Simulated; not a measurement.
Entries from a set of simulations; values are calculated unless marked as measured.

```cif
data_sb2o3
_symmetry_space_group_name_H-M 'Fd-3m:1'
_symmetry_Int_Tables_number 227
_cell_length_a 11.0586
_cell_length_b 11.0586
_cell_length_c 11.0586
_cell_angle_alpha 90.000
_cell_angle_beta 90.000
_cell_angle_gamma 90.000
_cell_volume 1352.40
loop_
_atom_site_label
_atom_site_type_symbol
_atom_site_symmetry_multiplicity
_atom_site_Wyckoff_symbol
_atom_site_fract_x
_atom_site_fract_y
_atom_site_fract_z
_atom_site_occupancy
Sb1 Sb 32 e 0.38318 0.38318 0.38318 1
O1 O 48 f 0.19057 0.00000 0.50000 1
_calc_subject 'Lattice dynamics of Sb2O3 (Senarmontite, Fd-3m)'
_calc_method 'DFT PBEsol, scalar-relativistic, plane waves, PAW; PAW set soft_1'
_calc_program 'unnamed code'
_calc_settings_of_one_run 'cutoff 420 eV, 4×4×4 k-mesh, fixed occupations, PAW set soft 1'
_calc_cost '4 runs, 11 min in all on 4 threads of Intel Xeon at 2.50GHz (Skylake/Cascade Lake), shared host (the runs of this entry)'
_calc_notes 'The program’s warnings: slots ram shed. Spin-orbit coupling is left out, which can matter for the heavy elements here. The PAW files were made for PBE and serve the other functionals too. These are harmonic frequencies at zero temperature: anharmonic shifts, linewidths and thermal expansion are left out.'
_calc_space_group_after_relaxation_within_0p01_a 'Fd-3m'
_calc_volume_per_atom '16.9 Å³'
_calc_gap_on_the_k_mesh '2.97 eV'
_calc_highest_optical_mode_at_the_zone_centre_no_lo_to_term '677 cm⁻¹'
_calc_lowest_optical_zone_centre_mode '55.7 cm⁻¹'
_calc_imaginary_modes_at_gamma_the_only_wavevector_solved 'none'
```

[Logs are printed without paths, hosts, clocks, repeated set-up lines and the standing remarks that a program may print on its own settings, such as how far it seeks lower states.]

[Hosts, paths, dates, database ids (printed as entryN), source tags and the programs' standing remarks are cut or masked in the printed files.]
